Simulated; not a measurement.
**V_C in SiC (F-43m), charge 0**

How does the lattice of SiC (F-43m) respond to V_C at charge 0, and which states lie at the filling edge? The model is a cell of 54 host atoms with 1 C taken out.

Method: plane-wave PAW DFT, r2SCAN; relaxation and single points of a defect supercell.

## (1) The structure

The cell holds 53 atoms: 27 Si and 26 C. Cell: a = 8.964 Å, b = 8.964 Å, c = 8.964 Å, α = 60.0°, β = 60.0°, γ = 60.0°. It derives from SiC (space group F-43m). Nearest the centre at fractional (0.417, 0.417, 0.417): Si44 at 1.83 Å, Si32 at 1.83 Å, Si28 at 1.83 Å, Si27 at 1.83 Å, C26 at 2.99 Å, C24 at 2.99 Å, C22 at 2.99 Å, C31 at 2.99 Å.

Screening for the image-charge correction: ε∞ = 7.06, ε0 = 10.43, computed on the host (DFPT, PBEsol, on the r2SCAN cell), and a cell off the functional's own equilibrium shifts the ionic part.

The relaxed host is scaled by −3.0 % along all axes; the dielectric constants are those of the unstrained host.

The cell's shortest repeat is 9.0 Å.

## (2) Geometry, r2SCAN

Each atom starts 0.05 Å or so off its site in a random direction: a symmetric start keeps its symmetry, and would miss off-centre moves and Jahn–Teller distortions. Forces are taken on a 2×2×2 shifted mesh.

q0.relax/input.yaml reads:

```yaml
crystal:
  lattice:
    - [0.0, 6.33884207, 6.33884207]
    - [6.33884207, 0.0, 6.33884207]
    - [6.33884207, 6.33884207, 0.0]
  atoms:
    - { symbol: Si, position: [0.0, 0.0, 0.0] }
    - { symbol: C, position: [0.08333333, 0.08333333, 0.08333333] }
    - { symbol: Si, position: [0.0, 0.0, 0.33333333] }
    - { symbol: C, position: [0.08333333, 0.08333333, 0.41666667] }
    - { symbol: Si, position: [0.0, 0.0, 0.66666667] }
    - { symbol: C, position: [0.08333333, 0.08333333, 0.75] }
    - { symbol: Si, position: [0.0, 0.33333333, 0.0] }
    - { symbol: C, position: [0.08333333, 0.41666667, 0.08333333] }
    - { symbol: Si, position: [0.0, 0.33333333, 0.33333333] }
    - { symbol: C, position: [0.08333333, 0.41666667, 0.41666667] }
    - { symbol: Si, position: [0.0, 0.33333333, 0.66666667] }
    - { symbol: C, position: [0.08333333, 0.41666667, 0.75] }
    - { symbol: Si, position: [0.0, 0.66666667, 0.0] }
    - { symbol: C, position: [0.08333333, 0.75, 0.08333333] }
    - { symbol: Si, position: [0.0, 0.66666667, 0.33333333] }
    - { symbol: C, position: [0.08333333, 0.75, 0.41666667] }
    - { symbol: Si, position: [0.0, 0.66666667, 0.66666667] }
    - { symbol: C, position: [0.08333333, 0.75, 0.75] }
    - { symbol: Si, position: [0.33333333, 0.0, 0.0] }
    - { symbol: C, position: [0.41666667, 0.08333333, 0.08333333] }
    - { symbol: Si, position: [0.33333333, 0.0, 0.33333333] }
    - { symbol: C, position: [0.41666667, 0.08333333, 0.41666667] }
    - { symbol: Si, position: [0.33333333, 0.0, 0.66666667] }
    - { symbol: C, position: [0.41666667, 0.08333333, 0.75] }
    - { symbol: Si, position: [0.33333333, 0.33333333, 0.0] }
    - { symbol: C, position: [0.41666667, 0.41666667, 0.08333333] }
    - { symbol: Si, position: [0.33333333, 0.33333333, 0.33333333] }
    - { symbol: Si, position: [0.33333333, 0.33333333, 0.66666667] }
    - { symbol: C, position: [0.41666667, 0.41666667, 0.75] }
    - { symbol: Si, position: [0.33333333, 0.66666667, 0.0] }
    - { symbol: C, position: [0.41666667, 0.75, 0.08333333] }
    - { symbol: Si, position: [0.33333333, 0.66666667, 0.33333333] }
    - { symbol: C, position: [0.41666667, 0.75, 0.41666667] }
    - { symbol: Si, position: [0.33333333, 0.66666667, 0.66666667] }
    - { symbol: C, position: [0.41666667, 0.75, 0.75] }
    - { symbol: Si, position: [0.66666667, 0.0, 0.0] }
    - { symbol: C, position: [0.75, 0.08333333, 0.08333333] }
    - { symbol: Si, position: [0.66666667, 0.0, 0.33333333] }
    - { symbol: C, position: [0.75, 0.08333333, 0.41666667] }
    - { symbol: Si, position: [0.66666667, 0.0, 0.66666667] }
    - { symbol: C, position: [0.75, 0.08333333, 0.75] }
    - { symbol: Si, position: [0.66666667, 0.33333333, 0.0] }
    - { symbol: C, position: [0.75, 0.41666667, 0.08333333] }
    - { symbol: Si, position: [0.66666667, 0.33333333, 0.33333333] }
    - { symbol: C, position: [0.75, 0.41666667, 0.41666667] }
    - { symbol: Si, position: [0.66666667, 0.33333333, 0.66666667] }
    - { symbol: C, position: [0.75, 0.41666667, 0.75] }
    - { symbol: Si, position: [0.66666667, 0.66666667, 0.0] }
    - { symbol: C, position: [0.75, 0.75, 0.08333333] }
    - { symbol: Si, position: [0.66666667, 0.66666667, 0.33333333] }
    - { symbol: C, position: [0.75, 0.75, 0.41666667] }
    - { symbol: Si, position: [0.66666667, 0.66666667, 0.66666667] }
    - { symbol: C, position: [0.75, 0.75, 0.75] }
  host:
    repeats: [3, 3, 3]
    atoms:
      - { symbol: Si, position: [0.0, 0.0, 0.0] }
      - { symbol: C, position: [0.25, 0.25, 0.25] }
basis:
  ecutwfc: 500
  xc_grid: 2
hamiltonian:
  xc: r2scan
  pseudopotentials: { kind: paw, paw: { folder: soft_1 } }
kpoints:
  mp_grid: { grid: [2, 2, 2], shift: [0.5, 0.5, 0.5] }
scf:
  occupations: { method: fixed }
  max_iter: 60
output:
  forces: true
  charged_corrections:
    epsilon: 7.06
    static_epsilon: 10.43
    defect_position: [0.416667, 0.416667, 0.416667]
relax:
  f_tol: 0.02
  max_steps: 80
  random_displacement: { amplitude: 0.05, seed: 109 }
checkpoint:
  write: "../q0.relax.run"
  compress: false
  write_wavefunctions: true
  write_every: 100000
```

The run is started by

```sh
$ dft run input.yaml --threads 4 --pin off --max-ram 7536MiB --backend cpu --events-out ev --progress --plain --runs-dir out
```

Numbers of over 12 decimals in the logs are rounded to 6 here.

What it wrote:

```text
[... repeated set-up lines and file paths are left out, and long positions are rounded to six places ...]
Engine: dft, x86_64-unknown-linux-gnu
Pseudopotentials: kind: paw
Pseudopotential: Si, paw, valence charge 4, recommended cutoff 500 eV (meta_gga), soft_1/Si.paw
Pseudopotential: C, paw, valence charge 4, recommended cutoff 500 eV (meta_gga), soft_1/C.paw
Functional definition: r2SCAN
  parameter k0 = 0.174
  parameter k1 = 0.065
  parameter a1 = 4.9479
  exchange = r2scan_x(k0 = k0, k1 = k1, a1 = a1)
  correlation = r2scan_c
Crystal: 53 atoms, lattice volume = 509.401 Å³
Basis set: ecut = 500 eV, 12939 PW (Γ), exchange–correlation on 144×144×144 points (8 copies of the dense FFT grid, shifted against one another)
Bands: 159, of which v1, the nominal top of the filled ones, is band 106 counted from 1 (105 counted from 0)
Symmetry: 1 space group operations
k-points: 4 of 8 (time reversal used)
Non-local potential: Si, projectors of the file, l = 0: 2, l = 1: 2, l = 2: 1
Non-local potential: C, projectors of the file, l = 0: 2, l = 1: 2, l = 2: 1
PAW form: soft (Blöchl's): semilocal exchange-correlation on the pseudo side does not see the compensation charge
PAW frozen core: Si, regenerated for the run's functional (the file was generated under x = pbe(κ = 0.804, μ = 0.219515), c = pbe(β = 0.066725))
PAW frozen core: C, regenerated for the run's functional (the file was generated under x = pbe(κ = 0.804, μ = 0.219515), c = pbe(β = 0.066725))
PAW one-centre angular grid: Si, 302 points (default); XC on 160 Gauss nodes
PAW one-centre angular grid: C, 302 points (default); XC on 219 of its mesh's 2255 points in the sphere
Initial density: superposition of atomic densities (chi_scale 0.1, normalization cell, long waves kept (reshape's long-wave potential 0.08 eV rms))
Initial wavefunctions: pseudopotential atomic-orbital guess
Functional: x = r2scan, c = r2scan; τ floored in thin density (d = 2e-4 eV/Å³)
SCF iter   1: F=—  HF=-23837.561289 eV  |F-HF|=—  |Δ(HF+E_count)|=         —  Δρ=1.49e-1  dr2=1.35e2  dr2_τ=1.65e1  ethr=3.10e-3  ⟨swp⟩=5.0  Hψ=2246  notcnv=0  defer=199
preconditioner: auto → Resta (q_TF=auto, 2.357 Å⁻¹)  ε∞=3.8  [insulator: Δε(μ)=0.120 eV  Ē_g=14.272 eV  n_scr=112 (ndim 8)  ℏωp=24.0 eV  f_vac=0.000  ε∞_Penn≈3.8]
SCF iter   2: F=—  HF=-23803.210752 eV  |F-HF|=—  |Δ(HF+E_count)|=    3.44e1  Δρ=5.43e-2  dr2=1.43e1  dr2_τ=1.50e0  ethr=3.10e-3  ⟨swp⟩=4.0  Hψ=1393  notcnv=0  defer=202
SCF iter   3: F=—  HF=-23803.406779 eV  |F-HF|=—  |Δ(HF+E_count)|=   1.96e-1  Δρ=1.94e-2  dr2=1.22e0  dr2_τ=4.40e-2  ethr=3.10e-3  ⟨swp⟩=3.0  Hψ=1056  notcnv=0  defer=203
SCF iter   4: F=—  HF=-23803.715397 eV  |F-HF|=—  |Δ(HF+E_count)|=   3.09e-1  Δρ=2.35e-3  dr2=4.24e-2  dr2_τ=1.72e-3  ethr=5.76e-4  ⟨swp⟩=3.0  Hψ=885  notcnv=0  defer=204
SCF iter   5: F=—  HF=-23803.714996 eV  |F-HF|=—  |Δ(HF+E_count)|=   4.01e-4  Δρ=6.05e-4  dr2=1.45e-3  dr2_τ=1.08e-4  ethr=2.00e-5  ⟨swp⟩=3.2  Hψ=714  notcnv=0  defer=204
SCF iter   6: F=—  HF=-23803.715725 eV  |F-HF|=—  |Δ(HF+E_count)|=   7.29e-4  Δρ=1.41e-4  dr2=1.10e-4  dr2_τ=1.07e-5  ethr=6.85e-7  ⟨swp⟩=2.0  Hψ=964  notcnv=0  defer=204
SCF iter   7: F=-23803.715735 eV  HF=-23803.715736 eV  |F-HF|=7.98e-7  |Δ(HF+E_count)|=   1.03e-5  Δρ=3.72e-5  dr2=6.27e-6  dr2_τ=5.26e-7  ethr=4.72e-9  ⟨swp⟩=4.0  Hψ=2533  notcnv=0
SCF 1 converged in 7 iterations: F = -23803.715735 eV  dr2 = 6.27e-6
  greatest PAW one-centre occupation: 0.682 electrons in one spin orbital (limit 2), on the C atom at site 11 (counted from 0), in its partial waves of l = 0
relax step   1: F+E_penalty+E_count = -23803.71573481 eV  Δ(F+E_penalty+E_count) = +0.000e0 eV  max|allowed force component| = 2.694e0 eV/Å  Δτ_max = 0.0000 Å  (7 SCF iters, dr2 threshold 1.00e-5 eV, accepted)
[... the SCF cycles and remarks between the steps are left out from here to the last step ...]
relax step   2: F+E_penalty+E_count = -23805.33221320 eV  Δ(F+E_penalty+E_count) = -1.616e0 eV  max|allowed force component| = 1.488e0 eV/Å  Δτ_max = 0.0605 Å  (5 SCF iters, dr2 threshold 1.00e-4 eV, accepted)
relax step   3: F+E_penalty+E_count = -23805.91477964 eV  Δ(F+E_penalty+E_count) = -5.826e-1 eV  max|allowed force component| = 1.964e-1 eV/Å  Δτ_max = 0.0588 Å  (5 SCF iters, dr2 threshold 1.00e-4 eV, accepted)
relax step   4: F+E_penalty+E_count = -23805.92339083 eV  Δ(F+E_penalty+E_count) = -8.611e-3 eV  max|allowed force component| = 1.485e-1 eV/Å  Δτ_max = 0.0125 Å  (5 SCF iters, dr2 threshold 2.41e-6 eV, accepted)
relax step   5: F+E_penalty+E_count = -23805.94426499 eV  Δ(F+E_penalty+E_count) = -2.087e-2 eV  max|allowed force component| = 2.070e-1 eV/Å  Δτ_max = 0.0437 Å  (6 SCF iters, dr2 threshold 1.38e-6 eV, accepted)
relax step   6: F+E_penalty+E_count = -23805.78049984 eV  Δ(F+E_penalty+E_count) = +1.638e-1 eV  max|allowed force component| = 1.218e0 eV/Å  Δτ_max = 0.1951 Å  (6 SCF iters, dr2 threshold 2.45e-5 eV, rejected (line search))
relax step   7: F+E_penalty+E_count = -23805.98371058 eV  Δ(F+E_penalty+E_count) = -3.945e-2 eV  max|allowed force component| = 2.801e-1 eV/Å  Δτ_max = 0.0377 Å  (7 SCF iters, accepted)
relax step   8: F+E_penalty+E_count = -23806.07681096 eV  Δ(F+E_penalty+E_count) = -9.310e-2 eV  max|allowed force component| = 3.218e-1 eV/Å  Δτ_max = 0.1000 Å  (6 SCF iters, dr2 threshold 7.84e-5 eV, accepted)
relax step   9: F+E_penalty+E_count = -23806.09234549 eV  Δ(F+E_penalty+E_count) = -1.553e-2 eV  max|allowed force component| = 1.548e-1 eV/Å  Δτ_max = 0.0276 Å  (4 SCF iters, dr2 threshold 1.00e-4 eV, accepted)
relax step  10: F+E_penalty+E_count = -23806.10054851 eV  Δ(F+E_penalty+E_count) = -8.203e-3 eV  max|allowed force component| = 4.483e-2 eV/Å  Δτ_max = 0.0345 Å  (5 SCF iters, dr2 threshold 5.55e-6 eV, accepted)
relax step  11: F+E_penalty+E_count = -23806.10044969 eV  Δ(F+E_penalty+E_count) = +9.882e-5 eV  max|allowed force component| = 4.803e-2 eV/Å  Δτ_max = 0.0069 Å  (5 SCF iters, rejected (line search))
relax step  12: F+E_penalty+E_count = -23806.10054878 eV  Δ(F+E_penalty+E_count) = -2.709e-7 eV  max|allowed force component| = 4.479e-2 eV/Å  Δτ_max = 0.0000 Å  (5 SCF iters, accepted)
relax step  13: F+E_penalty+E_count = -23806.10044474 eV  Δ(F+E_penalty+E_count) = +1.040e-4 eV  max|allowed force component| = 4.826e-2 eV/Å  Δτ_max = 0.0069 Å  (5 SCF iters, rejected (line search))
SCF iter   1: F=—  HF=-23806.100873 eV  |F-HF|=—  |Δ(HF+E_count)|=         —  Δρ=3.43e-4  dr2=6.50e-4  dr2_τ=5.84e-4  ethr=2.53e-6  ⟨swp⟩=5.0  Hψ=1276  notcnv=0  defer=204
SCF iter   2: F=—  HF=-23806.100790 eV  |F-HF|=—  |Δ(HF+E_count)|=   8.37e-5  Δρ=1.88e-4  dr2=1.72e-4  dr2_τ=1.04e-6  ethr=3.06e-7  ⟨swp⟩=2.5  Hψ=898  notcnv=0  defer=204
SCF iter   3: F=—  HF=-23806.100723 eV  |F-HF|=—  |Δ(HF+E_count)|=   6.72e-5  Δρ=2.73e-5  dr2=2.04e-6  dr2_τ=4.25e-7  ethr=8.11e-8  ⟨swp⟩=2.0  Hψ=824  notcnv=0  defer=201
SCF iter   4: F=—  HF=-23806.101022 eV  |F-HF|=—  |Δ(HF+E_count)|=   2.99e-4  Δρ=9.19e-6  dr2=2.38e-7  dr2_τ=1.50e-8  ethr=9.61e-10  ⟨swp⟩=2.0  Hψ=868  notcnv=0  defer=194
SCF iter   5: F=-23806.101022 eV  HF=-23806.101022 eV  |F-HF|=3.73e-9  |Δ(HF+E_count)|=   1.68e-7  Δρ=1.50e-6  dr2=1.27e-8  dr2_τ=1.90e-9  ethr=4.72e-11  ⟨swp⟩=5.0  Hψ=2134  notcnv=0
SCF 14 converged in 5 iterations: F = -23806.101022 eV  dr2 = 1.27e-8
relax step  14: F+E_penalty+E_count = -23806.10102204 eV  Δ(F+E_penalty+E_count) = -4.733e-4 eV  max|allowed force component| = 1.166e-2 eV/Å  Δτ_max = 0.0034 Å  (5 SCF iters, accepted)
NSCF: frozen V_eff on 4 k-points
the band table was solved once a step of the walk had ended and its energy, with any forces and stress, was formed, with the checks that follow a solve (3835 applications of the Hamiltonian). They found nothing against the state; [...]
iter 1 solved again at ethr=6.00e-12 eV; its pass at ethr=3.10e-3 eV (dr2=1.27e-8 eV) is discarded
SCF iter   1: F=—  HF=-23806.101022 eV  |F-HF|=—  |Δ(HF+E_count)|=         —  Δρ=1.50e-6  dr2=1.27e-8  dr2_τ=1.90e-9  ethr=6.00e-12  ⟨swp⟩=1.0  Hψ=1768  notcnv=0
SCF iter   2: F=-23806.101022 eV  HF=-23806.101022 eV  |F-HF|=9.53e-10  |Δ(HF+E_count)|=  5.09e-11  Δρ=6.71e-7  dr2=2.00e-9  dr2_τ=1.24e-10  ethr=5.98e-12  ⟨swp⟩=3.0  Hψ=1481  notcnv=0
SCF 15 converged in 2 iterations: F = -23806.101022 eV  dr2 = 2.00e-9
NSCF: frozen V_eff on 4 k-points
the band table was solved once a step of the walk had ended and its energy, with any forces and stress, was formed, with the checks that follow a solve (2423 applications of the Hamiltonian). They found nothing against the state; [...]
SCF converged after 2 iterations
Free energy (F): -23806.101022 eV
Harris-Foulkes:  -23806.101022 eV  (|F-HF|=9.53e-10)
Internal energy: -23806.101022 eV  (E = F + TS)
E sigma→0 (E₀):  -23806.101022 eV
Fermi energy:    11.970249 eV
--- Per-component energies (eV) ---
  E_band       = 857.255481
  E_kinetic    = 3644.987188
  E_local      = -2427.767136  (includes V_loc(G=0)·N_el)
  E_nonlocal   = 1192.907199
  E_hartree    = 864.234463
  E_xc         = -2732.364128
  E_vxc        = -3172.109318  (∫ρ·V_xc dr)
  E_paw        = -16646.370716  (= ΣΔE_a)
  E_vpaw       = -255.976537  (= ΣTr[D̂ρ^β])
  E_aug_tail   = 0.000379  (compensation charges beyond the density's cutoff)
  E_vtau       = 146.744655  (kinetic-family band-sum trace: ∫τ·v_τ [+ j·A + Jᵃ·Aᵃ] dr)
  E_ewald      = -7699.020456
  E_core_change = -2.707815  (= ΣΔE_core)
  E_smearing   = -0.000000  (= −TS)
  E_closure    = 0.000000  (closes the sum)
  Σ components = -23806.101022   (vs F -23806.101022, Δ=0.00e0)
--- Forces (eV/Å), atoms counted from 1 ---
  atom   1  Si     0.00061234     0.00168142    -0.00246919
  atom   2  C     -0.00218267    -0.00195358     0.00119702
  [... 13 atoms left out ...]
  atom  16  C     -0.00745295     0.00275916    -0.00265127
  [... 7 atoms left out ...]
  atom  24  C      0.00138641    -0.00323768    -0.00283893
  [... 2 atoms left out ...]
  atom  27  Si    -0.00604496    -0.00548344    -0.00451733
  atom  28  Si     0.01169053     0.00854827    -0.00040849
  atom  29  C     -0.00337051    -0.00483545     0.00652575
  [... 1 atom left out ...]
  atom  31  C     -0.00291858     0.00121196     0.00589178
  atom  32  Si     0.00730842    -0.00303712    -0.00445525
  atom  33  C     -0.00323295    -0.00243821     0.00529970
  [... 10 atoms left out ...]
  atom  44  Si    -0.00604169     0.00659538    -0.00378840
  atom  45  C     -0.00181682    -0.00352081     0.00668376
  [... 8 atoms left out ...]
  max |Σ_I F_I| component: 2.22e-3 eV/Å
--- Band table (eV) ---
  k-point 0: bands = ["-6.2998", "-5.1336", "-4.4271", "-4.4052", [... 151 left out ...] "19.5379", "19.5699", "19.6216", "19.6271"]
  k-point 1: bands = ["-5.9164", "-5.5090", "-5.1068", "-4.7860", [... 151 left out ...] "19.6623", "19.6803", "19.7001", "19.8361"]
  [... further k-points left out ...]
--- Relaxed structure (14 steps of the walk, 11 accepted, 0 SCFs on fresh bases) ---
  F+E_penalty+E_count = -23806.10102204 eV   max|allowed force component| = 1.166e-2 eV/Å
  atoms:
    - { symbol: Si, position: [-0.001102, -0.001089, 0.001128] }
    - { symbol: C, position: [0.082627, 0.082647, 0.083783] }
    [... 13 atoms left out ...]
    - { symbol: C, position: [0.097755, 0.741173, 0.413373] }
    [... 7 atoms left out ...]
    - { symbol: C, position: [0.416111, 0.077322, 0.751452] }
    [... 2 atoms left out ...]
    - { symbol: Si, position: [0.324675, 0.324693, 0.360816] }
    - { symbol: Si, position: [0.325233, 0.325215, 0.654121] }
    - { symbol: C, position: [0.413382, 0.413367, 0.740892] }
    [... 1 atom left out ...]
    - { symbol: C, position: [0.420748, 0.751525, 0.077334] }
    - { symbol: Si, position: [0.360467, 0.654953, 0.325404] }
    - { symbol: C, position: [0.420717, 0.751725, 0.416052] }
    [... 10 atoms left out ...]
    - { symbol: Si, position: [0.654905, 0.360505, 0.325421] }
    - { symbol: C, position: [0.751715, 0.420723, 0.416056] }
    [... 8 atoms left out ...]
```

Run time: 98 s. Hardware: 4 threads of Intel Xeon 6975P-C (Granite Rapids), shared host; peak memory 2.6 GiB.

Relaxation path:

```tsv
step	energy less that of the first step (eV)	largest force component (eV/Å)
1	0.0000	2.6938
2	-1.6165	1.4878
3	-2.1990	0.1964
4	-2.2077	0.1485
5	-2.2285	0.2070
6	-2.0648	1.2184
7	-2.2680	0.2801
8	-2.3611	0.3218
9	-2.3766	0.1548
10	-2.3848	0.0448
11	-2.3847	0.0480
12	-2.3848	0.0448
13	-2.3847	0.0483
14	-2.3853	0.0117
```

Relaxation steps 6, 11, 13 were tried and not accepted.

The atoms that moved most (Å, from the sites as typed, ahead of the random displacement, the mean shift of all atoms taken out):

```tsv
atom	dx	dy	dz	length
Si28	-0.128	-0.128	-0.099	0.206
Si27	0.123	0.123	-0.106	0.203
Si44	0.125	-0.121	0.101	0.202
Si32	-0.121	0.125	0.101	0.202
C26	0.076	0.076	-0.040	0.115
C29	-0.075	-0.075	-0.038	0.113
C39	0.074	-0.074	0.039	0.112
C16	-0.074	0.074	0.039	0.111
```

The largest force component ends at 0.0117 eV/Å, within the tolerance of 0.02 eV/Å. The energy fell by 2.39 eV, counted from the randomly displaced start.

Neighbours of the ideal centre at the end:

```tsv
atom	distance (Å)
Si28	1.748
Si44	1.753
Si32	1.753
Si27	1.765
C29	2.877
C39	2.884
C16	2.884
C26	2.886
```

[end of part 1 of 2]

[Logs are printed without paths, hosts, clocks, repeated set-up lines and the standing remarks that a program may print on its own settings, such as how far it seeks lower states.]

[Hosts, paths, dates, database ids (printed as entryN), source tags and the programs' standing remarks are cut or masked in the printed files.]

[A defect's name tells the site on which it was built; relaxed atoms can leave that site.]

[For some hosts the program warned that the k-mesh of the response run may be too coarse for force constants and the static dielectric constant; such warnings are not shown here.]
